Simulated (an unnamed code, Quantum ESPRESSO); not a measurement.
**AlPt (Pm-3m): what goes wrong in a phonon run**

Wanted: the program's answer to mistakes in the inputs for AlPt (Pm-3m).

Method: DFT PBEsol, scalar-relativistic, plane waves, PseudoDojo norm-conserving pseudopotentials, in Quantum ESPRESSO 7.5.

## Step 1: Set-up

The structure is cubic, space group Pm-3m (No. 221). The conventional cell has a = 3.059 Å, b = 3.059 Å, c = 3.059 Å, α = 90.00°, β = 90.00°, γ = 90.00°. Nearest to Al lie 8 Pt at 2.65 Å. Pt has 8 Al at 2.65 Å nearest. Farther neighbours are not listed.

Structure file:

```cif
data_structure
_symmetry_space_group_name_H-M 'P 1'
_symmetry_Int_Tables_number 1
_cell_length_a 3.0593
_cell_length_b 3.0593
_cell_length_c 3.0593
_cell_angle_alpha 90.000
_cell_angle_beta 90.000
_cell_angle_gamma 90.000
_cell_volume 28.63
loop_
_atom_site_label
_atom_site_type_symbol
_atom_site_fract_x
_atom_site_fract_y
_atom_site_fract_z
_atom_site_occupancy
Al1 Al 0.00000 0.00000 0.00000 1
Pt2 Pt 0.50000 0.50000 0.50000 1
```

## Step 2: Self-consistent run for the response

The response is built on this ground state, so it is converged far tighter than an energy would need. Occupations are smeared.

The input, scf.in:

```
&CONTROL
  calculation = 'scf'
  prefix      = 'x'
  outdir      = './tmp'
  pseudo_dir  = './pseudo'
  tprnfor     = .true.
  tstress     = .true.
/
&SYSTEM
  ibrav       = 1
  celldm(1)   = 5.78115769
  nat         = 2
  ntyp        = 2
  ecutwfc     = 84.0
  occupations = 'smearing'
  smearing    = 'mv'
  degauss     = 0.02
/
&ELECTRONS
  conv_thr         = 1.0d-12
  mixing_beta      = 0.7
  electron_maxstep = 100
/
ATOMIC_SPECIES
 Al     26.9815  Al.upf
 Pt    195.0840  Pt.upf
ATOMIC_POSITIONS crystal
 Al     0.000000000   0.000000000   0.000000000
 Pt     0.500000000   0.500000000   0.500000000
K_POINTS automatic
 12 12 12 0 0 0
```

Run with:

```console
$ OMP_NUM_THREADS=1 mpirun -n 4 pw.x -nk 4 -in scf.in > scf.out
```

Log:

```text
[banners, grids, parts of the stress and lines that vanish by symmetry left out]
Program PWSCF v.7.5
     bravais-lattice index     =            1
     lattice parameter (alat)  =       5.7812  a.u.
[...]
kinetic-energy cutoff     =      84.0000  Ry
     charge density cutoff     =     336.0000  Ry
     scf convergence threshold =      1.0E-12
[...]
Exchange-correlation= PBESOL
                           (   1   4  10   8   0   0   0)
[...]
48 Sym. Ops., with inversion, found
[...]
number of k points=    84  Marzari-Vanderbilt smearing, width (Ry)=  0.0200
[...]
End of self-consistent calculation
[...]
the Fermi energy is    17.5696 ev
!    total energy              =    -265.89071954 Ry
[...]
convergence has been achieved in   9 iterations
[...]
atom    1 type  1   force =     0.00000000    0.00000000    0.00000000
     atom    2 type  2   force =     0.00000000    0.00000000    0.00000000
     Total force =     0.000000     Total SCF correction =     0.000000
[...]
total   stress  (Ry/bohr**3)                   (kbar)     P=        0.11
[...]
XML data file, charge density, pseudopotentials, collected wavefunctions

   JOB DONE.
```

It took 11 s on 4 MPI ranks of Arm Neoverse V2, shared host.

Numbers from this step:

```yaml
volume_per_atom: 14.32 Å³
pressure: 0.01100 GPa
gap_on_the_k_mesh: 0 eV
```

The cell stands at 0.011 GPa, close enough for phonons.

## Step 3: Linear response at Γ

At q = 0 one unit cell holds all displacements; symmetry groups them into irreducible representations that are solved one by one. With smeared occupations no response to a homogeneous field can be asked.

The input, ph.in:

```
phonons
&INPUTPH
  prefix       = 'x'
  outdir       = './tmp'
  fildyn       = 'g.dyn'
  tr2_ph       = 1.0d-18
  alpha_mix(1) = 0.4
  nmix_ph      = 8
/
0.000000000 0.000000000 0.000000000
```

Run with:

```console
$ OMP_NUM_THREADS=1 mpirun -n 4 ph.x -nk 4 -in ph.in > ph.out
```

Log:

```text
[banners, grids, parts of the stress and lines that vanish by symmetry left out]
[banner, memory and clock lines left out]
Program PHONON v.7.5

     ./tmp/x.save/

     IMPORTANT: XC functional enforced from input :
     Exchange-correlation= PBESOL
                           (   1   4  10   8   0   0   0)
     Any further DFT definition will be discarded
     Please, verify this is what you really want

     G-vector sticks info

     Reading collected, re-writing distributed wavefunctions in ./tmp/

     Number and degeneracy of irreps per q-point
       N         xq(1)         xq(2)         xq(3)   N irreps
       1   0.000000000   0.000000000   0.000000000       2
        3   3

     Calculation of q =    0.0000000   0.0000000   0.0000000

     phonons

     bravais-lattice index     =            1
     lattice parameter (alat)  =       5.7812  a.u.
     unit-cell volume          =     193.2166 (a.u.)^3
     number of atoms/cell      =            2
     number of atomic types    =            2
     kinetic-energy cut-off    =      84.0000  Ry
     charge density cut-off    =     336.0000  Ry
     convergence threshold     =      1.0E-18
     beta                      =       0.4000
     number of iterations used =            8
     Exchange-correlation= PBESOL
                           (   1   4  10   8   0   0   0)

     celldm(1)=    5.78116  celldm(2)=    0.00000  celldm(3)=    0.00000
     celldm(4)=    0.00000  celldm(5)=    0.00000  celldm(6)=    0.00000

     crystal axes: (cart. coord. in units of alat)
               a(1) = (  1.0000  0.0000  0.0000 )
               a(2) = (  0.0000  1.0000  0.0000 )
               a(3) = (  0.0000  0.0000  1.0000 )

     reciprocal axes: (cart. coord. in units 2 pi/alat)
               b(1) = (  1.0000  0.0000  0.0000 )
               b(2) = (  0.0000  1.0000  0.0000 )
               b(3) = (  0.0000  0.0000  1.0000 )

     Atoms inside the unit cell:

     Cartesian axes

     site n.  atom      mass           positions (alat units)
        1  Al     26.9815   tau(    1) = (    0.00000    0.00000    0.00000  )
        2  Pt    195.0840   tau(    2) = (    0.50000    0.50000    0.50000  )

     Computing dynamical matrix for
                    q = (   0.0000000   0.0000000   0.0000000 )

     49 Sym.Ops. (with q -> -q+G )

     G cutoff =  284.4521  (  20005 G-vectors)     FFT grid: ( 36, 36, 36)

     number of k points=    84  Marzari-Vanderbilt smearing, width (Ry)=  0.0200
                       cart. coord. in units 2pi/alat
        k(    1) = (   0.0000000   0.0000000   0.0000000), wk =   0.0011574
        k(    2) = (   0.0000000   0.0000000   0.0833333), wk =   0.0069444
        k(    3) = (   0.0000000   0.0000000   0.1666667), wk =   0.0069444
        [... further k-points left out ...]

     PseudoPot. # 1 for Al read from file:
     ./pseudo/Al.upf
     Pseudo is Norm-conserving + core correction, Zval =  3.0
     Using radial grid of 1876 points,  6 beta functions with:
                l(1) =   0
                l(2) =   0
                l(3) =   1
                l(4) =   1
                l(5) =   2
                l(6) =   2

     PseudoPot. # 2 for Pt read from file:
     ./pseudo/Pt.upf
     Pseudo is Norm-conserving + core correction, Zval = 18.0
     Using radial grid of 1358 points,  8 beta functions with:
                l(1) =   0
                l(2) =   0
                l(3) =   1
                l(4) =   1
                l(5) =   2
                l(6) =   2
                l(7) =   3
                l(8) =   3

     Mode symmetry, O_h (m-3m)  point group:

     Atomic displacements:
     There are    2 irreducible representations

     Representation     1      3 modes -  To be done

     Representation     2      3 modes -  To be done

     Alpha used in Ewald sum =   2.8000

     Representation #   1 modes #   1   2   3

     Self-consistent Calculation
      thresh= 1.000E-02 alpha_mix =  0.400 |ddv_scf|^2 =  1.152E-05
      thresh= 3.394E-04 alpha_mix =  0.400 |ddv_scf|^2 =  2.177E-07
      thresh= 4.666E-05 alpha_mix =  0.400 |ddv_scf|^2 =  1.077E-08
      thresh= 1.038E-05 alpha_mix =  0.400 |ddv_scf|^2 =  8.240E-11
      thresh= 9.077E-07 alpha_mix =  0.400 |ddv_scf|^2 =  5.587E-12
      thresh= 2.364E-07 alpha_mix =  0.400 |ddv_scf|^2 =  3.110E-13
      thresh= 5.576E-08 alpha_mix =  0.400 |ddv_scf|^2 =  1.676E-15
      thresh= 4.094E-09 alpha_mix =  0.400 |ddv_scf|^2 =  1.587E-16
      thresh= 1.260E-09 alpha_mix =  0.400 |ddv_scf|^2 =  1.084E-18
      thresh= 1.041E-10 alpha_mix =  0.400 |ddv_scf|^2 =  6.574E-21

     End of self-consistent calculation

     Convergence has been achieved

     Representation #   2 modes #   4   5   6

     Self-consistent Calculation
      thresh= 1.000E-02 alpha_mix =  0.400 |ddv_scf|^2 =  1.679E-08
      thresh= 1.296E-05 alpha_mix =  0.400 |ddv_scf|^2 =  1.026E-09
      thresh= 3.203E-06 alpha_mix =  0.400 |ddv_scf|^2 =  1.761E-10
      thresh= 1.327E-06 alpha_mix =  0.400 |ddv_scf|^2 =  5.833E-13
      thresh= 7.638E-08 alpha_mix =  0.400 |ddv_scf|^2 =  3.778E-14
      thresh= 1.944E-08 alpha_mix =  0.400 |ddv_scf|^2 =  4.827E-15
      thresh= 6.948E-09 alpha_mix =  0.400 |ddv_scf|^2 =  3.789E-17
      thresh= 6.156E-10 alpha_mix =  0.400 |ddv_scf|^2 =  1.079E-18
      thresh= 1.039E-10 alpha_mix =  0.400 |ddv_scf|^2 =  2.924E-20

     End of self-consistent calculation

     Convergence has been achieved

     Number of q in the star =    1
     List of q in the star:
          1   0.000000000   0.000000000   0.000000000

     Diagonalizing the dynamical matrix

     q = (    0.000000000   0.000000000   0.000000000 )

 **************************************************************************
     freq (    1) =      -0.182997 [THz] =      -6.104129 [cm-1]
     freq (    2) =      -0.182997 [THz] =      -6.104129 [cm-1]
     freq (    3) =      -0.182997 [THz] =      -6.104129 [cm-1]
     freq (    4) =       6.819351 [THz] =     227.469065 [cm-1]
     freq (    5) =       6.819351 [THz] =     227.469065 [cm-1]
     freq (    6) =       6.819351 [THz] =     227.469065 [cm-1]
 **************************************************************************

     Mode symmetry, O_h (m-3m)  point group:

     freq (   1-   3) =         -6.1  [cm-1]   --> T_1u G_15  G_4- I
     freq (   4-   6) =        227.5  [cm-1]   --> T_1u G_15  G_4- I
```

Run time: 2.7 min. Hardware: 4 MPI ranks; 11 min of CPU time.

Read from the output:

| Quantity | Value |
| --- | --- |
| largest acoustic frequency at the zone centre before the sum rule | -6.1 cm⁻¹ |
| highest optical zone-centre mode (no LO-TO term) | 227.5 cm⁻¹ |
| lowest optical zone-centre mode | 227.5 cm⁻¹ |

The acoustic modes at Γ come out as far as 6.1 cm⁻¹ from zero, where they should vanish, a small numerical error.

## Step 4: Ground state: a ground state far from converged

Changes to scf.in since step 2:

```diff
@@ -19,5 +19,5 @@
 &ELECTRONS
-  conv_thr         = 1.0d-12
+  conv_thr         = 0.001
   mixing_beta      = 0.7
-  electron_maxstep = 100
+  electron_maxstep = 60
 /
```

Run with:

```console
$ OMP_NUM_THREADS=1 mpirun -n 4 pw.x -nk 4 -in scf.in > scf.out
```

Log:

```text
[banners, grids, parts of the stress and lines that vanish by symmetry left out]
[banner, memory and clock lines left out]
Program PWSCF v.7.5

[...]
kinetic-energy cutoff     =      84.0000  Ry
     charge density cutoff     =     336.0000  Ry
     scf convergence threshold =      1.0E-03
[...]
Exchange-correlation= PBESOL
                           (   1   4  10   8   0   0   0)
[...]
48 Sym. Ops., with inversion, found
[...]
number of k points=    84  Marzari-Vanderbilt smearing, width (Ry)=  0.0200
[...]
End of self-consistent calculation
[...]
the Fermi energy is    17.6004 ev
!    total energy              =    -265.89055104 Ry
[...]
convergence has been achieved in   3 iterations
[...]
atom    1 type  1   force =     0.00000000    0.00000000    0.00000000
     atom    2 type  2   force =     0.00000000    0.00000000    0.00000000
     Total force =     0.000000     Total SCF correction =     0.000000
[...]
total   stress  (Ry/bohr**3)                   (kbar)     P=      -17.23
[...]
XML data file, charge density, pseudopotentials, collected wavefunctions
```

Wall time 5.3 s (4 MPI ranks).

The program raised no error, yet the settings are not those of a careful run.

The fault: a ground state far from converged; the pressure is -1.723 GPa against 0.01100 GPa in the sound run.

Errors of the wavefunctions pass into the response; the ground state has to be converged as tightly as in the sound run.

## Step 5: Zone-centre response: a ground state far from converged

The response is run on the faulty ground state of the step before.

It starts from a fresh copy of the ground state of step 4.

The input, ph.in:

```
phonons
&INPUTPH
  prefix       = 'x'
  outdir       = './tmp'
  fildyn       = 'b.dyn'
  tr2_ph       = 1.0d-18
  alpha_mix(1) = 0.4
  nmix_ph      = 8
  niter_ph     = 50
/
0.000000000 0.000000000 0.000000000
```

Run with:

```console
$ OMP_NUM_THREADS=1 mpirun -n 4 ph.x -nk 4 -in ph.in > ph.out
```

Log:

```text
[banners, grids, parts of the stress and lines that vanish by symmetry left out]
[banner, memory and clock lines left out]
Program PHONON v.7.5

     ./tmp/x.save/

     IMPORTANT: XC functional enforced from input :
     Exchange-correlation= PBESOL
                           (   1   4  10   8   0   0   0)
     Any further DFT definition will be discarded
     Please, verify this is what you really want

     G-vector sticks info

     Reading collected, re-writing distributed wavefunctions in ./tmp/

     Number and degeneracy of irreps per q-point
       N         xq(1)         xq(2)         xq(3)   N irreps
       1   0.000000000   0.000000000   0.000000000       2
        3   3

     Calculation of q =    0.0000000   0.0000000   0.0000000

     phonons

     bravais-lattice index     =            1
     lattice parameter (alat)  =       5.7812  a.u.
     unit-cell volume          =     193.2166 (a.u.)^3
     number of atoms/cell      =            2
     number of atomic types    =            2
     kinetic-energy cut-off    =      84.0000  Ry
     charge density cut-off    =     336.0000  Ry
     convergence threshold     =      1.0E-18
     beta                      =       0.4000
     number of iterations used =            8
     Exchange-correlation= PBESOL
                           (   1   4  10   8   0   0   0)

     celldm(1)=    5.78116  celldm(2)=    0.00000  celldm(3)=    0.00000
     celldm(4)=    0.00000  celldm(5)=    0.00000  celldm(6)=    0.00000

     crystal axes: (cart. coord. in units of alat)
               a(1) = (  1.0000  0.0000  0.0000 )
               a(2) = (  0.0000  1.0000  0.0000 )
               a(3) = (  0.0000  0.0000  1.0000 )

     reciprocal axes: (cart. coord. in units 2 pi/alat)
               b(1) = (  1.0000  0.0000  0.0000 )
               b(2) = (  0.0000  1.0000  0.0000 )
               b(3) = (  0.0000  0.0000  1.0000 )

     Atoms inside the unit cell:

     Cartesian axes

     site n.  atom      mass           positions (alat units)
        1  Al     26.9815   tau(    1) = (    0.00000    0.00000    0.00000  )
        2  Pt    195.0840   tau(    2) = (    0.50000    0.50000    0.50000  )

     Computing dynamical matrix for
                    q = (   0.0000000   0.0000000   0.0000000 )

     49 Sym.Ops. (with q -> -q+G )

     G cutoff =  284.4521  (  20005 G-vectors)     FFT grid: ( 36, 36, 36)

     number of k points=    84  Marzari-Vanderbilt smearing, width (Ry)=  0.0200
                       cart. coord. in units 2pi/alat
        k(    1) = (   0.0000000   0.0000000   0.0000000), wk =   0.0011574
        k(    2) = (   0.0000000   0.0000000   0.0833333), wk =   0.0069444
        k(    3) = (   0.0000000   0.0000000   0.1666667), wk =   0.0069444
        [... further k-points left out ...]

     PseudoPot. # 1 for Al read from file:
     ./pseudo/Al.upf
     Pseudo is Norm-conserving + core correction, Zval =  3.0
     Using radial grid of 1876 points,  6 beta functions with:
                l(1) =   0
                l(2) =   0
                l(3) =   1
                l(4) =   1
                l(5) =   2
                l(6) =   2

     PseudoPot. # 2 for Pt read from file:
     ./pseudo/Pt.upf
     Pseudo is Norm-conserving + core correction, Zval = 18.0
     Using radial grid of 1358 points,  8 beta functions with:
                l(1) =   0
                l(2) =   0
                l(3) =   1
                l(4) =   1
                l(5) =   2
                l(6) =   2
                l(7) =   3
                l(8) =   3

     Mode symmetry, O_h (m-3m)  point group:

     Atomic displacements:
     There are    2 irreducible representations

     Representation     1      3 modes -  To be done

     Representation     2      3 modes -  To be done

     Alpha used in Ewald sum =   2.8000

     Representation #   1 modes #   1   2   3

     Self-consistent Calculation
      thresh= 1.000E-02 alpha_mix =  0.400 |ddv_scf|^2 =  1.156E-05
      thresh= 3.400E-04 alpha_mix =  0.400 |ddv_scf|^2 =  2.156E-07
      thresh= 4.643E-05 alpha_mix =  0.400 |ddv_scf|^2 =  1.082E-08
      thresh= 1.040E-05 alpha_mix =  0.400 |ddv_scf|^2 =  8.300E-11
      thresh= 9.110E-07 alpha_mix =  0.400 |ddv_scf|^2 =  5.542E-12
      thresh= 2.354E-07 alpha_mix =  0.400 |ddv_scf|^2 =  3.132E-13
      thresh= 5.596E-08 alpha_mix =  0.400 |ddv_scf|^2 =  1.696E-15
      thresh= 4.119E-09 alpha_mix =  0.400 |ddv_scf|^2 =  1.559E-16
      thresh= 1.249E-09 alpha_mix =  0.400 |ddv_scf|^2 =  1.098E-18
      thresh= 1.048E-10 alpha_mix =  0.400 |ddv_scf|^2 =  6.590E-21

     End of self-consistent calculation

     Convergence has been achieved

     Representation #   2 modes #   4   5   6

     Self-consistent Calculation
      thresh= 1.000E-02 alpha_mix =  0.400 |ddv_scf|^2 =  1.690E-08
      thresh= 1.300E-05 alpha_mix =  0.400 |ddv_scf|^2 =  1.024E-09
      thresh= 3.201E-06 alpha_mix =  0.400 |ddv_scf|^2 =  1.767E-10
      thresh= 1.329E-06 alpha_mix =  0.400 |ddv_scf|^2 =  5.913E-13
      thresh= 7.689E-08 alpha_mix =  0.400 |ddv_scf|^2 =  3.797E-14
      thresh= 1.948E-08 alpha_mix =  0.400 |ddv_scf|^2 =  4.913E-15
      thresh= 7.009E-09 alpha_mix =  0.400 |ddv_scf|^2 =  3.811E-17
      thresh= 6.173E-10 alpha_mix =  0.400 |ddv_scf|^2 =  1.104E-18
      thresh= 1.051E-10 alpha_mix =  0.400 |ddv_scf|^2 =  2.950E-20

     End of self-consistent calculation

     Convergence has been achieved

     Number of q in the star =    1
     List of q in the star:
          1   0.000000000   0.000000000   0.000000000

     Diagonalizing the dynamical matrix

     q = (    0.000000000   0.000000000   0.000000000 )

 **************************************************************************
     freq (    1) =      -2.898618 [THz] =     -96.687484 [cm-1]
     freq (    2) =      -2.898618 [THz] =     -96.687484 [cm-1]
     freq (    3) =      -2.898618 [THz] =     -96.687484 [cm-1]
     freq (    4) =       6.619738 [THz] =     220.810694 [cm-1]
     freq (    5) =       6.619738 [THz] =     220.810694 [cm-1]
     freq (    6) =       6.619738 [THz] =     220.810694 [cm-1]
 **************************************************************************

     Mode symmetry, O_h (m-3m)  point group:

     freq (   1-   3) =        -96.7  [cm-1]   --> T_1u G_15  G_4- I
     freq (   4-   6) =        220.8  [cm-1]   --> T_1u G_15  G_4- I
```

It took 2.8 min on 4 MPI ranks; 11 min of CPU time.

The run ended normally, but on settings that are not sound.

The fault: a ground state far from converged; the modes run from -97 to 221 cm⁻¹, where the sound run has -6 to 227 cm⁻¹.

Errors of the wavefunctions pass into the response; the ground state has to be converged as tightly as in the sound run.

## Step 6: Zone-centre response: alpha_mix out of range

A fault is put into the input on purpose.

It starts from a fresh copy of the ground state of step 2.

Changes to ph.in since step 5:

```diff
@@ -6,5 +6,4 @@
   tr2_ph       = 1.0d-18
-  alpha_mix(1) = 0.4
+  alpha_mix(1) = 1.5
   nmix_ph      = 8
-  niter_ph     = 50
 /
```

Log:

```text
[banner, memory and clock lines left out]
Program PHONON v.7.5

 %%%%%%%%%%%%%%%%%%%%%%%%%%%%%%%%%%%%%%%%%%%%%%%%%%%%%%%%%%%%%%%%%%%%%%%%%%%%%%
     Error in routine phq_readin (1):
      Wrong alpha_mix
 %%%%%%%%%%%%%%%%%%%%%%%%%%%%%%%%%%%%%%%%%%%%%%%%%%%%%%%%%%%%%%%%%%%%%%%%%%%%%%

     stopping ...
[abort message of the MPI launcher left out]
[abort message of the MPI launcher left out]
```

Elapsed: 0.5 s, on 4 MPI ranks.

The program refused the input: “Error in routine phq_readin (1)”.

The fault: alpha_mix out of range.

The mixing factor has to lie between 0 and 1.

## Step 7: What came out

```json
{
  "A ground state far from converged (pw.x)": "ran to the end; the pressure is -1.723 GPa against 0.01100 GPa in the sound run",
  "A ground state far from converged (ph.x)": "ran to the end; the modes run from -97 to 221 cm⁻¹, where the sound run has -6 to 227 cm⁻¹",
  "Alpha_mix out of range (ph.x)": "refused: Error in routine phq_readin (1)"
}
```

An error message ends the chain for alpha_mix out of range. It runs on without an error for a ground state far from converged; there the results, not the exit status, have to be read.

[Host names and launcher messages were left out of these logs when they were recorded.]

[Logs are printed without paths, hosts, clocks, repeated set-up lines and the standing remarks that a program may print on its own settings, such as how far it seeks lower states.]

[Hosts, paths, dates, database ids (printed as entryN), source tags and the programs' standing remarks are cut or masked in the printed files.]
